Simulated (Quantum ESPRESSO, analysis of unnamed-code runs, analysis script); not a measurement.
# V_O in Li2O (Fm-3m): levels at two cutoffs (Quantum ESPRESSO)

Aim: the levels and formation energies of V_O in Li2O (Fm-3m), first at a low plane-wave cutoff, which gives cheap structures, then at a higher one. The model is a cell of 81 host atoms with 1 O taken out.

Calculated with Quantum ESPRESSO 7.5; two cutoffs on one cell.

## (1) Starting point

The cell holds 80 atoms: 54 Li and 26 O. Cell: a = 9.685 Å, b = 9.685 Å, c = 9.685 Å, α = 60.0°, β = 60.0°, γ = 60.0°. It derives from Li2O (space group Fm-3m). Nearest the centre at fractional (0.667, 0.333, 0.667): Li31 at 1.98 Å, Li34 at 1.98 Å, Li58 at 1.98 Å, Li68 at 1.98 Å, Li71 at 1.98 Å, Li44 at 1.98 Å, Li40 at 1.98 Å, Li62 at 1.98 Å.

Structure file:

```
CELL_PARAMETERS angstrom
0.00000 6.84853 6.84853
6.84853 0.00000 6.84853
6.84853 6.84853 0.00000
ATOMIC_POSITIONS crystal
Li 0.25000 0.25000 0.25000
Li 0.08333 0.08333 0.08333
O 0.00000 0.00000 0.00000
Li 0.25000 0.25000 0.58333
Li 0.08333 0.08333 0.41667
O 0.00000 0.00000 0.33333
Li 0.25000 0.25000 0.91667
Li 0.08333 0.08333 0.75000
O 0.00000 0.00000 0.66667
Li 0.25000 0.58333 0.25000
Li 0.08333 0.41667 0.08333
O 0.00000 0.33333 0.00000
Li 0.25000 0.58333 0.58333
Li 0.08333 0.41667 0.41667
O 0.00000 0.33333 0.33333
Li 0.25000 0.58333 0.91667
Li 0.08333 0.41667 0.75000
O 0.00000 0.33333 0.66667
Li 0.25000 0.91667 0.25000
Li 0.08333 0.75000 0.08333
O 0.00000 0.66667 0.00000
Li 0.25000 0.91667 0.58333
Li 0.08333 0.75000 0.41667
O 0.00000 0.66667 0.33333
Li 0.25000 0.91667 0.91667
Li 0.08333 0.75000 0.75000
O 0.00000 0.66667 0.66667
Li 0.58333 0.25000 0.25000
Li 0.41667 0.08333 0.08333
O 0.33333 0.00000 0.00000
Li 0.58333 0.25000 0.58333
Li 0.41667 0.08333 0.41667
O 0.33333 0.00000 0.33333
Li 0.58333 0.25000 0.91667
Li 0.41667 0.08333 0.75000
O 0.33333 0.00000 0.66667
Li 0.58333 0.58333 0.25000
Li 0.41667 0.41667 0.08333
O 0.33333 0.33333 0.00000
Li 0.58333 0.58333 0.58333
Li 0.41667 0.41667 0.41667
O 0.33333 0.33333 0.33333
Li 0.58333 0.58333 0.91667
Li 0.41667 0.41667 0.75000
O 0.33333 0.33333 0.66667
Li 0.58333 0.91667 0.25000
Li 0.41667 0.75000 0.08333
O 0.33333 0.66667 0.00000
Li 0.58333 0.91667 0.58333
Li 0.41667 0.75000 0.41667
O 0.33333 0.66667 0.33333
Li 0.58333 0.91667 0.91667
Li 0.41667 0.75000 0.75000
O 0.33333 0.66667 0.66667
Li 0.91667 0.25000 0.25000
Li 0.75000 0.08333 0.08333
O 0.66667 0.00000 0.00000
Li 0.91667 0.25000 0.58333
Li 0.75000 0.08333 0.41667
O 0.66667 0.00000 0.33333
Li 0.91667 0.25000 0.91667
Li 0.75000 0.08333 0.75000
O 0.66667 0.00000 0.66667
Li 0.91667 0.58333 0.25000
Li 0.75000 0.41667 0.08333
O 0.66667 0.33333 0.00000
Li 0.91667 0.58333 0.58333
Li 0.75000 0.41667 0.41667
O 0.66667 0.33333 0.33333
Li 0.91667 0.58333 0.91667
Li 0.75000 0.41667 0.75000
Li 0.91667 0.91667 0.25000
Li 0.75000 0.75000 0.08333
O 0.66667 0.66667 0.00000
Li 0.91667 0.91667 0.58333
Li 0.75000 0.75000 0.41667
O 0.66667 0.66667 0.33333
Li 0.91667 0.91667 0.91667
Li 0.75000 0.75000 0.75000
O 0.66667 0.66667 0.66667
```

The host's dielectric constants go in as inputs: 2.94 for the electrons alone, 7.43 with the ions, from a response run on this crystal (DFPT, PBEsol, ph.x of Quantum ESPRESSO) at that run's own cell.

The relaxed host is scaled by −0.4 % along all axes; the dielectric constants are those of the unstrained host.

The cell's shortest repeat is 9.7 Å.

## (2) The charge states at 27 Ry

Each charge needs its own total energy at its own relaxed structure. The atoms start from small random displacements, which break the symmetry of the ideal sites. A uniform background keeps charged cells neutral.

Method: Quantum ESPRESSO plane-wave DFT, PBEsol, GBRV 1.5 PBEsol potentials. One state in full; the table below says how the others differ.

Contents of pw.in:

```
&CONTROL
  calculation = 'relax'
  prefix = 'pwscf'
  outdir = './tmp'
  pseudo_dir = './pseudo'
  tprnfor = .true.
  disk_io = 'low'
  nstep = 70
  forc_conv_thr = 0.00097
  etot_conv_thr = 0.0001
/
&SYSTEM
  ibrav = 0
  nat = 80
  ntyp = 2
  ecutwfc = 27
  ecutrho = 216
  nbnd = 162
  occupations = 'fixed'
  tot_charge = 2
  nosym = .true.
/
&ELECTRONS
  conv_thr = 8d-08
  electron_maxstep = 100
  mixing_beta = 0.5
/
&IONS
  ion_dynamics = 'bfgs'
/
ATOMIC_SPECIES
Li     6.9400 li_pbesol_v1.4.uspp.F.UPF
O     15.9990 o_pbesol_v1.2.uspp.F.UPF
CELL_PARAMETERS angstrom
   0.0000000000    6.8485318725    6.8485318725
   6.8485318725    0.0000000000    6.8485318725
   6.8485318725    6.8485318725    0.0000000000
ATOMIC_POSITIONS crystal
Li     0.2484665614    0.2562751959    0.2480356556
Li     0.0850311115    0.0825380337    0.0878509975
[... 28 atom lines left out ...]
Li     0.5893873632    0.2487512992    0.5795991164
[... 2 atom lines left out ...]
Li     0.5809975768    0.2558637870    0.9168051409
[... 5 atom lines left out ...]
Li     0.5881171393    0.5809186623    0.5788487391
[... 3 atom lines left out ...]
Li     0.4142258939    0.4124218479    0.7552106507
O      0.3384559755    0.3325254255    0.6674332989
[... 11 atom lines left out ...]
O      0.6685663333    0.0044055604   -0.0054336822
Li     0.9192128366    0.2501752803    0.5866140163
[... 3 atom lines left out ...]
Li     0.7524006739    0.0865131344    0.7439039367
[... 5 atom lines left out ...]
Li     0.7516594259    0.4157972719    0.4212456119
O      0.6658574715    0.3381221842    0.3346446772
[... 1 atom line left out ...]
Li     0.7514584648    0.4208641273    0.7501352827
[... 5 atom lines left out ...]
O      0.6690895521    0.6643035453    0.3378776008
[... 2 atom lines left out ...]
O      0.6665816281    0.6653391237    0.6723996310
K_POINTS crystal
1
0.25 0.25 0.25 1.0
```

Contents of pp_potential.in:

```
&INPUTPP
  prefix = 'pwscf'
  outdir = './tmp'
  filplot = 'potential.dat'
  plot_num = 11
/
&PLOT
  nfile = 1
  filepp(1) = 'potential.dat'
  iflag = 3
  output_format = 6
  fileout = 'potential.cube'
/
```

Command:

```sh
$ OMP_NUM_THREADS=1 mpirun -n 2 pw.x -in pw.in > pw.out
$ OMP_NUM_THREADS=1 mpirun -n 2 pp.x -in pp_potential.in > pp_potential.out
```

Log:

```text
[shortened: banners, details of potentials and solvers, and blank lines are left out]
     bravais-lattice index     =            0
     lattice parameter (alat)  =      18.3025  a.u.
     unit-cell volume          =    4335.2989 (a.u.)^3
     number of atoms/cell      =           80
     number of atomic types    =            2
     number of electrons       =       316.00
     number of Kohn-Sham states=          162
     kinetic-energy cutoff     =      27.0000  Ry
     charge density cutoff     =     216.0000  Ry
     scf convergence threshold =      8.0E-08
     mixing beta               =       0.5000
     number of iterations used =            8  plain     mixing
     energy convergence thresh.=      1.0E-04
     force convergence thresh. =      9.7E-04
     Exchange-correlation= SLA  PW   PSX  PSC
                           (   1   4  10   8   0   0   0)
     nstep                     =           70
     crystal axes: (cart. coord. in units of alat)
               a(1) = (   0.000000   0.707107   0.707107 )
[...]
total energy              =   -1620.61111015 Ry
     estimated scf accuracy    <          3.7E-09 Ry
     iteration #  6     ecut=    27.00 Ry     beta= 0.50
[...]
k = 0.1768 0.1768 0.1768 ( 10285 PWs)   bands (ev):
   -39.5558 -39.5378 -39.5325 -39.5313 -39.5160 -39.5110 -39.5103 -39.4937
[...]
highest occupied, lowest unoccupied level (ev):     2.8135    5.4687
!    total energy              =   -1620.61111015 Ry
     estimated scf accuracy    <          3.2E-10 Ry
[...]
convergence has been achieved in   6 iterations
     Forces acting on atoms (cartesian axes, Ry/au):
     atom    1 type  1   force =    -0.00027263    0.00028232    0.00002347
[...]
Total force =     0.003543     Total SCF correction =     0.000037
[...]
bfgs converged in  15 scf cycles and  14 bfgs steps
[...]
End of BFGS Geometry Optimization
     Final energy             =   -1620.6111101541 Ry
[...]
ATOMIC_POSITIONS (crystal)
Li               0.2503254497        0.2502093943        0.2504919659
[...]
JOB DONE.
```

Wall time 13 min (2 MPI ranks of Arm Neoverse V2, shared host); peak memory 1.1 GiB; 26 min of CPU time.

The runs, on 2 MPI ranks of Arm Neoverse V2, shared host:

| charge | moment held (μB) | k-points | occupations | outcome | force calls | largest force component (eV/Å) | time |
| --- | --- | --- | --- | --- | --- | --- | --- |
| 0 | no spin | one point at (¼, ¼, ¼) | fixed | converged | 13 | 0.025 | 9.2 min |
| +2 | no spin | one point at (¼, ¼, ¼) | fixed | converged | 15 | 0.015 | 13 min |
| +1 | 1 | one point at (¼, ¼, ¼) | fixed | converged | 14 | 0.021 | 24 min |

## (3) The charge states at 40 Ry

Each charge needs its own total energy at its own relaxed structure. These runs start from structures relaxed at a lower cutoff in the same cell. A uniform background keeps charged cells neutral.

Method: Quantum ESPRESSO plane-wave DFT, PBEsol, GBRV 1.5 PBEsol potentials. One state in full; the table below says how the others differ.

Contents of pw.in:

```
&CONTROL
  calculation = 'relax'
  prefix = 'pwscf'
  outdir = './tmp'
  pseudo_dir = './pseudo'
  tprnfor = .true.
  disk_io = 'low'
  nstep = 70
  forc_conv_thr = 0.00097
  etot_conv_thr = 0.0001
/
&SYSTEM
  ibrav = 0
  nat = 80
  ntyp = 2
  ecutwfc = 40
  ecutrho = 324
  nbnd = 162
  occupations = 'fixed'
  tot_charge = 2
  nosym = .true.
/
&ELECTRONS
  conv_thr = 8d-08
  electron_maxstep = 100
  mixing_beta = 0.5
/
&IONS
  ion_dynamics = 'bfgs'
/
ATOMIC_SPECIES
Li     6.9400 li_pbesol_v1.4.uspp.F.UPF
O     15.9990 o_pbesol_v1.2.uspp.F.UPF
CELL_PARAMETERS angstrom
   0.0000000000    6.8485318725    6.8485318725
   6.8485318725    0.0000000000    6.8485318725
   6.8485318725    6.8485318725    0.0000000000
ATOMIC_POSITIONS crystal
Li     0.2503254497    0.2502093943    0.2504919659
Li     0.0845680076    0.0797802049    0.0848541812
[... 28 atom lines left out ...]
Li     0.5703074997    0.2373833986    0.5697917102
[... 2 atom lines left out ...]
Li     0.5701141891    0.2377032946    0.9560843552
[... 5 atom lines left out ...]
Li     0.5707825556    0.6223012555    0.5700983492
[... 3 atom lines left out ...]
Li     0.3768916778    0.4301308761    0.7640195262
O      0.3358712081    0.3335982556    0.6666396129
[... 8 atom lines left out ...]
O      0.3359164686    0.6645639540    0.6667449926
[... 2 atom lines left out ...]
O      0.6667609839    0.0029804771   -0.0024338720
Li     0.9568292865    0.2370070436    0.5700479103
[... 3 atom lines left out ...]
Li     0.7636109760    0.0444271447    0.7630853434
O      0.6666177531    0.0028714929    0.6663793894
[... 4 atom lines left out ...]
Li     0.7638099638    0.4304951006    0.3764675650
[... 2 atom lines left out ...]
Li     0.7642571568    0.4308602322    0.7633556852
[... 8 atom lines left out ...]
O      0.6671292879    0.6649030471    0.6664572719
K_POINTS crystal
1
0.25 0.25 0.25 1.0
```

pp_potential.in is that of step 2.

Log:

```text
[shortened: banners, details of potentials and solvers, and blank lines are left out]
[banner, memory and clock lines left out]
     bravais-lattice index     =            0
     lattice parameter (alat)  =      18.3025  a.u.
     unit-cell volume          =    4335.2989 (a.u.)^3
     number of atoms/cell      =           80
     number of atomic types    =            2
     number of electrons       =       316.00
     number of Kohn-Sham states=          162
     kinetic-energy cutoff     =      40.0000  Ry
     charge density cutoff     =     324.0000  Ry
     scf convergence threshold =      8.0E-08
     mixing beta               =       0.5000
     number of iterations used =            8  plain     mixing
     energy convergence thresh.=      1.0E-04
     force convergence thresh. =      9.7E-04
     Exchange-correlation= SLA  PW   PSX  PSC
                           (   1   4  10   8   0   0   0)
     nstep                     =           70
     crystal axes: (cart. coord. in units of alat)
[...]
iteration #  2     ecut=    40.00 Ry     beta= 0.50
[...]
total energy              =   -1621.47757289 Ry
     estimated scf accuracy    <       0.00000132 Ry
     iteration # 11     ecut=    40.00 Ry     beta= 0.50
[...]
k = 0.1768 0.1768 0.1768 ( 18567 PWs)   bands (ev):
   -39.5533 -39.5341 -39.5286 -39.5275 -39.5114 -39.5061 -39.5054 -39.4877
[...]
highest occupied, lowest unoccupied level (ev):     2.7905    5.4659
!    total energy              =   -1621.47757322 Ry
     estimated scf accuracy    <       0.00000002 Ry
[...]
convergence has been achieved in  11 iterations
     Forces acting on atoms (cartesian axes, Ry/au):
     atom    1 type  1   force =    -0.00028230    0.00032858    0.00002272
[...]
Total force =     0.004512     Total SCF correction =     0.000163
[...]
bfgs converged in   1 scf cycles and   0 bfgs steps
[...]
End of BFGS Geometry Optimization
     Final energy             =   -1621.4775732166 Ry
[...]
ATOMIC_POSITIONS (crystal)
Li               0.2503254497        0.2502093943        0.2504919659
```

Run time: 2.2 min. Hardware: 2 MPI ranks; peak memory 1.4 GiB; 4.3 min of CPU time.

The runs, on 2 MPI ranks of Arm Neoverse V2, shared host:

| charge | moment held (μB) | k-points | occupations | outcome | force calls | largest force component (eV/Å) | time |
| --- | --- | --- | --- | --- | --- | --- | --- |
| 0 | no spin | one point at (¼, ¼, ¼) | fixed | converged | 1 | 0.023 | 2.3 min |
| +2 | no spin | one point at (¼, ¼, ¼) | fixed | converged | 1 | 0.023 | 2.2 min |
| +1 | 1 | one point at (¼, ¼, ¼) | fixed | converged | 1 | 0.019 | 6.1 min |

## (4) Corrections

A charged cell interacts with its periodic copies and the background. The energy of a point charge, screened by the host's static dielectric constant, removes the leading part. The potential at far atoms (Gaussian weight of 0.7 Å), less the host's and less the model's, gives a shift, which enters times the charge. Each cutoff has its own host run, band edges and elemental references.

The cutoff of 27 Ry, by state, in eV:

| charge | moment (μB) | energy over the host, electrons at the valence top | point-charge term | shift at far sites | its spread | correction |
| --- | --- | --- | --- | --- | --- | --- |
| 0 | 0 | 442.721 | 0.000 | -0.147 | 0.025 | 0.000 |
| +1 | 1 | 440.087 | 0.325 | -0.169 | 0.048 | 0.156 |
| +2 | 0 | 438.228 | 1.298 | -0.208 | 0.077 | 0.881 |

The cutoff of 40 Ry, by state, in eV:

| charge | moment (μB) | energy over the host, electrons at the valence top | point-charge term | shift at far sites | its spread | correction |
| --- | --- | --- | --- | --- | --- | --- |
| 0 | 0 | 443.089 | 0.000 | -0.147 | 0.025 | 0.000 |
| +1 | 1 | 440.387 | 0.325 | -0.168 | 0.048 | 0.156 |
| +2 | 0 | 438.458 | 1.298 | -0.208 | 0.077 | 0.882 |

## (5) Side by side

Gap and levels in eV, each from its own valence top; in brackets without the correction:

| cutoff | gap | (+2/+1) | (+1/0) |
| --- | --- | --- | --- |
| 27 Ry | 4.850 | 1.134 (1.859) | 2.478 (2.634) |
| 40 Ry | 4.911 | 1.204 (1.930) | 2.545 (2.701) |

Formation energies in eV, Fermi level at the valence top, the exchanged atoms taken from or given to their elements:

| charge | 27 Ry | 40 Ry | difference |
| --- | --- | --- | --- |
| +2 | 3.053 | 2.890 | -0.163 |
| +1 | 4.186 | 4.094 | -0.092 |
| 0 | 6.664 | 6.639 | -0.025 |

## (6) What came out

| Property | Result |
| --- | --- |
| difference in the gap | 0.061 eV |
| largest difference in a level | 0.070 eV |
| largest difference in a formation energy | 0.163 eV |

**Reading.** The corrected levels differ by at most 0.070 eV, at (+2/+1), the gaps by 0.061 eV and the formation energies by 0.163 eV. The cutoff of 27 Ry gives (+2/+1) at 1.13 and (+1/0) at 2.48 eV above the valence top, in a gap of 4.85 eV (charges 0 to +2 were run). The cutoff of 40 Ry gives (+2/+1) at 1.20 and (+1/0) at 2.55 eV above the valence top, in a gap of 4.91 eV (charges 0 to +2 were run). On the first structures the forces under the cutoff of 40 Ry met the threshold at once (largest component 0.023 eV/Å), so no atom was moved. The remarks that follow take the numbers of the cutoff of 40 Ry. The cell is strained by -0.35 % along each axis, and the dielectric constants are those of the unstrained crystal. The potential shift scatters over the far sites; times the charge that is up to 0.15 eV, a measure of how far the corrections hold. Under Li-rich conditions the lowest formation energy of the charges run is negative for Fermi levels from 0.00 to 1.54 eV. The elemental reference is the O2 molecule, taken at 0 K, with no correction of the binding and no zero-point energy. Core time for the states listed: 1.5 h with the cutoff of 27 Ry, from displaced ideal sites, 21 min with the cutoff of 40 Ry from relaxed ones, on shared hosts. Two cutoffs alone don't show that the higher one is converged. Keep in mind: one k-point off the zone centre stands for the whole zone; PBEsol makes the gap too small and tends to spread out bound carriers.

[Logs are printed without paths, hosts, clocks, repeated set-up lines and the standing remarks that a program may print on its own settings, such as how far it seeks lower states.]

[Hosts, paths, dates, database ids (printed as entryN), source tags and the programs' standing remarks are cut or masked in the printed files.]

[Where a table of states has a column of steps, it counts the stored structures, which are thinned; the runs took as many ionic steps or more.]

[For some hosts the program warned that the k-mesh of the response run may be too coarse for force constants and the static dielectric constant; such warnings are not shown here.]
